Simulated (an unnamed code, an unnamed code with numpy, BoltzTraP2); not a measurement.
## CdS (Hawleyite): Seebeck coefficient, 300 K against p-type doping, fitted and tested on a withheld row

System: CdS (Hawleyite), 1 Cd and 1 S in the cell, space group F-43m. Cell as run: a = 4.070, b = 4.070, c = 4.070 Å, angles 60.0, 60.0, 60.0°, 2 atoms. From the study “Band extrema and thermoelectric coefficients of CdS (Hawleyite)”.

Method: DFT LDA, scalar-relativistic, plane waves, PAW (unnamed code). Settings shared by all rows: cutoff 420 eV. The valence top is 3-fold degenerate, so holes have several branches whose masses depend on direction. Spin–orbit coupling, left out here, would split a branch off, which lowers the hole density of states and the p-type Seebeck coefficient. Semilocal functionals usually give gaps that are too small, and light masses that are too light along with them. Spin–orbit coupling is left out, which can shift and split bands of the heavier elements.

Boltzmann transport in rigid bands with a constant relaxation time, without phonon drag. Mean of the diagonal.

The table, with one value held back:

| p-type doping (cm⁻³) | Seebeck coefficient, 300 K (μV/K) |
| --- | --- |
| 1.000e17 | 795.3 |
| 1.000e18 | 597.0 |
| 3.000e18 | 502.5 |
| 1.000e19 | ? |
| 3.000e19 | 306.1 |
| 1.000e20 | 207.2 |
| 3.000e20 | 125.2 |
| 1.000e21 | 62.3 |

Q: What Seebeck coefficient, 300 K should the row at p-type doping = 1.000e19 cm⁻³ hold? Fit a suitable law to the other rows.

**Law.** For a non-degenerate semiconductor the Seebeck coefficient moves by (k/e) ln 10 = 198 μV/K for each decade of carriers, a straight line in log10 n. Only rows with |S| over 200 μV/K (a picked bound, near the onset of degeneracy) and past any maximum of |S| are used. In symbols, S = c0 + c1 log10 n, with Seebeck coefficient, 300 K in μV/K.

**Fit.** Least squares on 5 rows: the means are 18.5908 for log10 n and 481.62 for the value; the sums about the means are Sxx = 5.66383 and Sxy = -1111.8. So c1 = Sxy/Sxx = -196.299 and c0 = 481.62 − c1 × 18.5908 = 4130.97.

| p-type doping (cm⁻³) | log10 n | computed | fit | computed − fit |
| --- | --- | --- | --- | --- |
| 1.000e17 | 17 | 795.3 | 793.89 | 1.41 |
| 1.000e18 | 18 | 597.0 | 597.59 | -0.59 |
| 3.000e18 | 18.477 | 502.5 | 503.95 | -1.45 |
| 3.000e19 | 19.477 | 306.1 | 307.65 | -1.55 |
| 1.000e20 | 20 | 207.2 | 204.99 | 2.21 |

The slope is -196 μV/K a decade, 99 % of the non-degenerate 198.

**Prediction.** At p-type doping = 1.000e19 cm⁻³, log10 n = 19, so the law predicts 401.29 μV/K. The computed value is 399.3 μV/K, 1.99 below the prediction (0.5 % of it). The row lies between fitted rows, so this is an interpolation. The miss is 1.3 times the rms residual of the fit, 1.53.

Measured cost of this study's runs, whether or not they are used above (unnamed code, LDA, CdS, 2 atoms, cutoff 420 eV), all on 2 threads of AMD EPYC 9B45 (Zen 5), shared host:

| run | k-mesh | dense mesh | runs | wall time |
| --- | --- | --- | --- | --- |
| SCF | 6×6×6 | – | 1 | 5.5 s |
| cell relaxation | 8×8×8 | – | 3 | 0.87 to 13 s each |
| SCF | 8×8×8 | – | 1 | 0.58 s |
| SCF, dense-mesh levels and bands, from a saved state | 8×8×8 | 20×20×20 | 1 | 2.8 s |
| SCF and states at listed k-points, from a saved state | 8×8×8 | – | 1 | 1.4 s |

[Hosts, paths, dates, database ids (printed as entryN), source tags and the programs' standing remarks are cut or masked in the printed files.]
